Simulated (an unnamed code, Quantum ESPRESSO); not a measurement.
# honeycomb BAs, 1 layer in an electric field, part 4 of 6

Aim: how honeycomb BAs, 1 layer screens a field along its normal, and what the field does to its bands.

Quantum ESPRESSO 7.5; plane-wave DFT, vdW-DF-cx, GBRV ultrasoft pseudopotentials made under PBE; geometry and cross-check by the unnamed code with PAW datasets.

So far. Step 5 (Bands along a path: no field): Along this path the valence top lies at K and the conduction bottom at K. Step 6 (SCF with pw.x: field 0.1 V/Å): The dipole goes from -0.0000 to 0.0153 e Å, 0.1534 e Å per V/Å.

## (7) Electrostatic potential

File f1.pot.in:

```
&inputpp
  prefix = 'f1'
  outdir = './out'
  filplot = 'f1.pot.dat'
  plot_num = 11
/
```

Started as:

```bash
$ OMP_NUM_THREADS=1 mpirun -n 4 pp.x -in f1.pot.in > f1.pot.out
```

Read from the output:

```
slope of the potential above                                          : 0.1001 eV/Å
upper vacuum line continued to the top atoms, over the valence top    : 4.875 eV
slope of the potential below                                          : 0.09992 eV/Å
lower vacuum line continued to the bottom atoms, over the valence top : 5.155 eV
```

The slope in the vacuum is 0.100 eV/Å for an applied 0.10 V/Å, as it should be.

## (8) Self-consistent run: field 0.2 V/Å

File f2.in:

```
&control
  prefix = 'f2'
  outdir = './out'
  pseudo_dir = './pseudo'
  calculation = 'scf'
  tprnfor = .true.
  tefield = .true.
  dipfield = .true.
/
&system
  ibrav = 0
  nat = 2
  ntyp = 2
  ecutwfc = 40
  ecutrho = 200
  input_dft = 'vdw-df-cx'
  occupations = 'smearing'
  smearing = 'fd'
  degauss = 0.004
  edir = 3
  emaxpos = 0.97
  eopreg = 0.04
  eamp = 0.00388938
/
&electrons
  conv_thr = 1e-09
  mixing_beta = 0.4
  electron_maxstep = 120
  mixing_mode = 'plain'
  startingpot = 'file'
/
ATOMIC_SPECIES
  As  74.9216  as_pbe_v1.uspp.F.UPF
  B   10.8100  b_pbe_v1.4.uspp.F.UPF
CELL_PARAMETERS angstrom
  3.38418207329929 -0.00000000000000 0.00000000000000
  -1.69209103664964 2.93078764650908 0.00000000000000
  0.00000000000000 0.00000000000000 17.00000000000000
ATOMIC_POSITIONS crystal
  As  0.666666666667 0.333333333333 0.500000040287
  B   0.333333333333 0.666666666667 0.499999959713
K_POINTS automatic
  12 12 1 0 0 0
```

Started as:

```bash
$ cp -r out/f0.save out/f2.save
$ OMP_NUM_THREADS=1 mpirun -n 4 pw.x -nk 4 -in f2.in > f2.out
```

Log:

```text
[banner, memory and clock lines left out]
Program PWSCF v.7.5 starts
[...]
number of electrons       =         8.00
     number of Kohn-Sham states=            8
     kinetic-energy cutoff     =      40.0000  Ry
     charge density cutoff     =     200.0000  Ry
[...]
number of k points=    74  Fermi-Dirac smearing, width (Ry)=  0.0040
[...]
Dense  grid:    54295 G-vectors     FFT dimensions: (  30,  30, 150)
[...]
The initial density is read from file :
[...]
negative rho (up, down):  1.914E-04 0.000E+00
[...]
Starting wfcs are    8 randomized atomic wfcs
[...]
negative rho (up, down):  1.903E-04 0.000E+00
[...]
estimated scf accuracy    <       0.00231080 Ry
[...]
negative rho (up, down):  1.902E-04 0.000E+00
[...]
estimated scf accuracy    <       0.00065857 Ry
[...]
negative rho (up, down):  1.906E-04 0.000E+00
[...]
estimated scf accuracy    <       0.00000296 Ry
[...]
negative rho (up, down):  1.909E-04 0.000E+00
[...]
estimated scf accuracy    <       0.00000154 Ry
[...]
negative rho (up, down):  1.911E-04 0.000E+00
[...]
estimated scf accuracy    <       0.00000013 Ry
[...]
negative rho (up, down):  1.912E-04 0.000E+00
[...]
estimated scf accuracy    <       0.00000010 Ry
[...]
negative rho (up, down):  1.914E-04 0.000E+00
[...]
Computed dipole along edir(3) :
        Dipole                0.0580 Ry au,          0.1475 Debye
        Dipole field          0.0006 Ry au,
        E field amplitude [Ha a.u.]:  3.8894E-03
        Potential amp.        0.2004 Ry
        Total length         30.8403 bohr
[...]
the Fermi energy is    -2.4428 ev
!    total energy              =     -46.31861137 Ry
     estimated scf accuracy    <          4.6E-10 Ry
     smearing contrib. (-TS)   =      -0.00000128 Ry
     internal energy E=F+TS    =     -46.31861009 Ry
[...]
one-electron contribution =     -89.06717374 Ry
     hartree contribution      =      45.78022803 Ry
     xc contribution           =     -34.18433623 Ry
     ewald contribution        =      31.15308609 Ry
     electric field correction =      -0.00041424 Ry
     convergence has been achieved in   7 iterations
     negative rho (up, down):  1.914E-04 0.000E+00
[...]
Total force =     0.000449     Total SCF correction =     0.000042
[...]
```

This step gave:

* free energy: -630.1968 eV
* Fermi energy: -2.443 eV
* dipole along the normal: 0.03071 e·Å
* valence top, on the run's zero: -2.838 eV
* conduction bottom, on the run's zero: -2.047 eV
* gap by band count: 0.7913 eV

The dipole goes from -0.0000 to 0.0307 e Å, 0.1535 e Å per V/Å.

## (9) Potential by pp.x

File f2.pot.in:

```
&inputpp
  prefix = 'f2'
  outdir = './out'
  filplot = 'f2.pot.dat'
  plot_num = 11
/
```

Started as:

```bash
$ OMP_NUM_THREADS=1 mpirun -n 4 pp.x -in f2.pot.in > f2.pot.out
```

Read from the output:

```
slope of the potential above                                          : 0.2001 eV/Å
upper vacuum line continued to the top atoms, over the valence top    : 4.737 eV
slope of the potential below                                          : 0.1999 eV/Å
lower vacuum line continued to the bottom atoms, over the valence top : 5.297 eV
```

The slope in the vacuum is 0.200 eV/Å for an applied 0.20 V/Å, as it should be.

## (10) Bands along a path: field 0.2 V/Å

File f2.bands.in:

```
&control
  prefix = 'f2.bands'
  outdir = './out'
  pseudo_dir = './pseudo'
  calculation = 'bands'
  tefield = .true.
  dipfield = .true.
/
&system
  ibrav = 0
  nat = 2
  ntyp = 2
  ecutwfc = 40
  ecutrho = 200
  input_dft = 'vdw-df-cx'
  occupations = 'smearing'
  smearing = 'fd'
  degauss = 0.004
  edir = 3
  emaxpos = 0.97
  eopreg = 0.04
  eamp = 0.00388938
  nbnd = 10
/
&electrons
  conv_thr = 1e-07
  mixing_beta = 0.4
  electron_maxstep = 120
  mixing_mode = 'local-TF'
/
ATOMIC_SPECIES
  As  74.9216  as_pbe_v1.uspp.F.UPF
  B   10.8100  b_pbe_v1.4.uspp.F.UPF
CELL_PARAMETERS angstrom
  3.38418207329929 -0.00000000000000 0.00000000000000
  -1.69209103664964 2.93078764650908 0.00000000000000
  0.00000000000000 0.00000000000000 17.00000000000000
ATOMIC_POSITIONS crystal
  As  0.666666666667 0.333333333333 0.500000040287
  B   0.333333333333 0.666666666667 0.499999959713
K_POINTS crystal_b
4
  0.0000000000 0.0000000000 0.0000000000 14
  0.5000000000 0.0000000000 0.0000000000 14
  0.3333333333 0.3333333333 0.0000000000 14
  0.0000000000 0.0000000000 0.0000000000 1
```

Started as:

```bash
$ cp -r out/f2.save out/f2.bands.save
$ cp out/f2.xml out/f2.bands.xml
$ OMP_NUM_THREADS=1 mpirun -n 4 pw.x -nk 4 -in f2.bands.in > f2.bands.out
```

Log:

```text
[banner, memory and clock lines left out]
Program PWSCF v.7.5 starts
[citation notice left out]

[...]
bravais-lattice index     =            0
     lattice parameter (alat)  =       6.3952  a.u.
     unit-cell volume          =    1137.8463 (a.u.)^3
     number of atoms/cell      =            2
     number of atomic types    =            2
     number of electrons       =         8.00
     number of Kohn-Sham states=           10
     kinetic-energy cutoff     =      40.0000  Ry
     charge density cutoff     =     200.0000  Ry
     Exchange-correlation= VDW-DF-CX
                           (   1   4  27   0   1   0   0)

[...]
PseudoPot. # 1 for As read from file:
     ./pseudo/as_pbe_v1.uspp.F.UPF
     Pseudo is Ultrasoft + core correction, Zval =  5.0
     Generated by new atomic code, or converted to UPF format
     Using radial grid of  875 points,  6 beta functions with:
                l(1) =   0
                l(2) =   0
                l(3) =   1
                l(4) =   1
                l(5) =   2
                l(6) =   2
     Q(r) pseudized with  8 coefficients,  rinner =    1.300   1.300   1.300
                                                       1.300   1.300

     PseudoPot. # 2 for B  read from file:
     ./pseudo/b_pbe_v1.4.uspp.F.UPF
     Pseudo is Ultrasoft + core correction, Zval =  3.0
     Generated by new atomic code, or converted to UPF format
     Using radial grid of  781 points,  4 beta functions with:
                l(1) =   0
                l(2) =   0
                l(3) =   1
                l(4) =   1
     Q(r) pseudized with  8 coefficients,  rinner =    1.100   1.100   1.100

     atomic species   valence    mass     pseudopotential
     As                5.00    74.92160     As( 1.00)
     B                 3.00    10.81000     B ( 1.00)

     No symmetry found

[...]
number of k points=    43  Fermi-Dirac smearing, width (Ry)=  0.0040
[...]
Dense  grid:    54295 G-vectors     FFT dimensions: (  30,  30, 150)

     Smooth grid:    38847 G-vectors     FFT dimensions: (  25,  25, 135)

     The potential is recalculated from file :
     ./out/f2.bands.save/charge-density

     negative rho (up, down):  1.914E-04 0.000E+00

     %%%%%%%%%%%%%%%%%%%%%%%%%%%%%%%%%%%%%%%%%%%%%%%%%%%%%%%%%%%%%%%%%%%%%%%%
     %                                                                      %
     % You are using vdW-DF, which was implemented by the Thonhauser group. %
     % possible and the two reviews that describe the various versions:     %
     %                                                                      %
     %                                                                      %
     % If you are calculating stress with vdW-DF, please also cite:         %
     %                                                                      %
     %                                                                      %
     %%%%%%%%%%%%%%%%%%%%%%%%%%%%%%%%%%%%%%%%%%%%%%%%%%%%%%%%%%%%%%%%%%%%%%%%

     %%%%%%%%%%%%%%%%%%%%%%%%%%%%%%%%%%%%%%%%%%%%%%%%%%%%%%%%%%%%%%%%%%%%%%%%
     %                                                                      %
     %  vdW-DF NEWS:                                                        %
     %                                                                      %
     %  * vdW-DF3 is now available. DOI: 10.1021/acs.jctc.0c00471           %
     %    use with input_dft = 'vdW-DF3-opt1' or 'vdW-DF3-opt2'             %
     %                                                                      %
     %  * Unscreened and range-separated hybrid vdW-DF-cx functionals       %
     %    DOI: 10.1063/1.4986522 and 10.1088/1361-648X/ac2ad2               %
     %    use with input_dft = 'vdW-DF-cx0'    and 'vdW-DF-ahcx'            %
     %  * Unscreened and range-separated hybrid vdW-DF2-b86r functionals    %
     %    DOI: 10.1063/1.4986522 and DOI: 10.1103/PhysRevX.12.041003        %
     %    use with input_dft = 'vdW-DF2-br0' and 'vdW-DF2-ahbr'             %
     %                                                                      %
     %%%%%%%%%%%%%%%%%%%%%%%%%%%%%%%%%%%%%%%%%%%%%%%%%%%%%%%%%%%%%%%%%%%%%%%%

     Adding external electric field

     Computed dipole along edir(3) :
        Dipole                0.0580 Ry au,          0.1475 Debye
        Dipole field          0.0006 Ry au,

        E field amplitude [Ha a.u.]:  3.8894E-03
        Potential amp.        0.2004 Ry
        Total length         30.8403 bohr

     Starting wfcs are    8 randomized atomic wfcs +    2 random wfcs

     Band Structure Calculation
     Davidson diagonalization with overlap

     ethr =  1.25E-09,  avg # of iterations = 57.5

     End of band structure calculation

          k = 0.0000 0.0000 0.0000 (  4889 PWs)   bands (ev):

   -16.6765  -6.7453  -4.3777  -4.3777   0.4022   0.9370   1.4645   1.9958
     1.9958   1.9976

          k = 0.0357 0.0206 0.0000 (  4877 PWs)   bands (ev):

   -16.6589  -6.7253  -4.5055  -4.4185   0.4241   0.9954   1.4863   2.0171
     2.0285   2.0761

[...]
```

Band numbers count within the set of bands kept for display. Electronic bands along the path, in eV, zero at the highest filled level of the SCF mesh; v1 is the highest filled band, c1 the lowest empty one:

```csv
point,v3,v2,v1,c1,c2,c3,c4
Γ,-3.91,-1.54,-1.54,3.24,3.78,4.30,4.83
halfway,-5.09,-2.95,-2.76,3.23,4.31,4.73,5.39
M,-8.20,-3.59,-1.03,1.47,2.51,7.22,7.65
halfway,-8.03,-4.87,-0.70,1.34,4.47,7.29,7.52
K,-7.88,-5.98,0.00,0.79,6.42,6.66,8.43
halfway,-5.48,-3.65,-2.64,4.20,4.58,4.73,5.71
Γ,-3.91,-1.54,-1.54,3.24,3.78,4.30,4.83
```

The electronic bands as a text plot (rows in eV, shown from -8.0 to 4.8 only):

```
    4.6 |++++++++  ++              +                ++++ ++++++++
    4.0 |++++++++++ +             +                 +++++++++++++
    3.5 |++++++++++  ++         ++                 +     ++++++++
    3.0 |          +++++       +                 ++
    2.4 |               +++++++                ++
    1.9 |                 +                   +
    1.4 |                  +++++++++++      ++
    0.8 |                             ++++++
    0.3 |
   -0.2 |                            *******
   -0.8 |                    ********       ***
   -1.3 |**               ***                  **               *
   -1.8 | ******       ***                       **        *****
   -2.4 |    *  ***  **                            ***   **  *
   -2.9 |     **   ****                               ***  **
   -3.5 |     *****    ********                     *********
   -4.0 |*****  *              **                  *    *    ****
   -4.5 |        **              **              **
   -5.1 |          *               **          **     **
   -5.6 |           *                **     ***     **
   -6.1 |            **                *****       *
   -6.7 |              *                         **
   -7.2 |               **                     **
   -7.7 |                 *         ***********
         Γ                   M           K                      Γ
```

Upper empty bands that drop with the field can be states of the vacuum, held by the sawtooth; they depend on the cell's width.

Along this path the valence top lies at K and the conduction bottom at K.

## (11) Ground state: field 0.3 V/Å

f3.in is the input of step 8 with these lines changed:

```diff
@@ -1,3 +1,3 @@
 &control
-  prefix = 'f2'
+  prefix = 'f3'
   outdir = './out'
@@ -22,3 +22,3 @@
   eopreg = 0.04
-  eamp = 0.00388938
+  eamp = 0.00583407
 /
```

Started as:

```bash
$ cp -r out/f0.save out/f3.save
$ OMP_NUM_THREADS=1 mpirun -n 4 pw.x -nk 4 -in f3.in > f3.out
```

Log:

```text
[banner, memory and clock lines left out]
Program PWSCF v.7.5 starts
[...]
number of electrons       =         8.00
     number of Kohn-Sham states=            8
     kinetic-energy cutoff     =      40.0000  Ry
     charge density cutoff     =     200.0000  Ry
[...]
number of k points=    74  Fermi-Dirac smearing, width (Ry)=  0.0040
[...]
Dense  grid:    54295 G-vectors     FFT dimensions: (  30,  30, 150)
[...]
The initial density is read from file :
[...]
negative rho (up, down):  1.914E-04 0.000E+00
[...]
Starting wfcs are    8 randomized atomic wfcs
[...]
negative rho (up, down):  1.895E-04 0.000E+00
[...]
estimated scf accuracy    <       0.00522530 Ry
[...]
negative rho (up, down):  1.896E-04 0.000E+00
[...]
estimated scf accuracy    <       0.00151108 Ry
[...]
negative rho (up, down):  1.902E-04 0.000E+00
[...]
estimated scf accuracy    <       0.00000673 Ry
[...]
negative rho (up, down):  1.905E-04 0.000E+00
[...]
estimated scf accuracy    <       0.00000366 Ry
[...]
negative rho (up, down):  1.908E-04 0.000E+00
[...]
estimated scf accuracy    <       0.00000017 Ry
[...]
negative rho (up, down):  1.910E-04 0.000E+00
[...]
estimated scf accuracy    <       0.00000006 Ry
[...]
negative rho (up, down):  1.911E-04 0.000E+00
[...]
Computed dipole along edir(3) :
        Dipole                0.0871 Ry au,          0.2214 Debye
        Dipole field          0.0010 Ry au,
        E field amplitude [Ha a.u.]:  5.8341E-03
        Potential amp.        0.3005 Ry
        Total length         30.8403 bohr
[...]
the Fermi energy is    -2.4312 ev
!    total energy              =     -46.31889400 Ry
     estimated scf accuracy    <          6.3E-10 Ry
     smearing contrib. (-TS)   =      -0.00000128 Ry
     internal energy E=F+TS    =     -46.31889272 Ry
[...]
one-electron contribution =     -89.06569951 Ry
     hartree contribution      =      45.77888364 Ry
     xc contribution           =     -34.18423056 Ry
     ewald contribution        =      31.15308609 Ry
     electric field correction =      -0.00093238 Ry
     convergence has been achieved in   7 iterations
     negative rho (up, down):  1.911E-04 0.000E+00
[...]
Total force =     0.000675     Total SCF correction =     0.000062
[...]
```

Read from the output:

```
free energy                          : -630.2007 eV
Fermi energy                         : -2.431 eV
dipole along the normal              : 0.04609 e·Å
valence top, on the run's zero       : -2.827 eV
conduction bottom, on the run's zero : -2.036 eV
```

The dipole goes from -0.0000 to 0.0461 e Å, 0.1536 e Å per V/Å.

## (12) Electrostatic potential

File f3.pot.in:

```
&inputpp
  prefix = 'f3'
  outdir = './out'
  filplot = 'f3.pot.dat'
  plot_num = 11
/
```

Started as:

```bash
$ OMP_NUM_THREADS=1 mpirun -n 4 pp.x -in f3.pot.in > f3.pot.out
```

Numbers from this step:

```
slope of the potential above                                          : 0.3001 eV/Å
upper vacuum line continued to the top atoms, over the valence top    : 4.600 eV
slope of the potential below                                          : 0.2999 eV/Å
lower vacuum line continued to the bottom atoms, over the valence top : 5.441 eV
```

The slope in the vacuum is 0.300 eV/Å for an applied 0.30 V/Å, as it should be.

Each curve counts from the valence top of its own run.

The runs together. Table of potential energy by z:

```csv
z (Å),potential at 0 V/Å (eV),potential at 0.1 V/Å (eV),potential at 0.2 V/Å (eV),potential at 0.3 V/Å (eV)
0,5.01,4.66,4.31,3.96
1,5.01,4.41,3.80,3.19
2,5.01,4.51,4.00,3.49
3,5.01,4.61,4.20,3.79
4,5.01,4.70,4.40,4.09
5,5.01,4.80,4.59,4.39
6,4.96,4.85,4.74,4.63
7,4.06,4.03,4.00,3.97
8,0.450,0.446,0.443,0.439
9,0.450,0.454,0.458,0.462
10,4.06,4.09,4.13,4.16
11,4.96,5.07,5.19,5.30
12,5.01,5.22,5.43,5.65
13,5.01,5.33,5.64,5.95
14,5.01,5.43,5.84,6.25
15,5.01,5.53,6.04,6.55
16,5.02,5.63,6.24,6.85
```

(Continued in part 5 of 6.)

[Logs are printed without paths, hosts, clocks, repeated set-up lines and the standing remarks that a program may print on its own settings, such as how far it seeks lower states.]

[Hosts, paths, dates, database ids (printed as entryN), source tags and the programs' standing remarks are cut or masked in the printed files.]

[Maps of the electrostatic potential energy from the unnamed code leave out the sawtooth potential of an applied field or a dipole correction, so their vacuum need not be flat; planar profiles and work functions include it.]
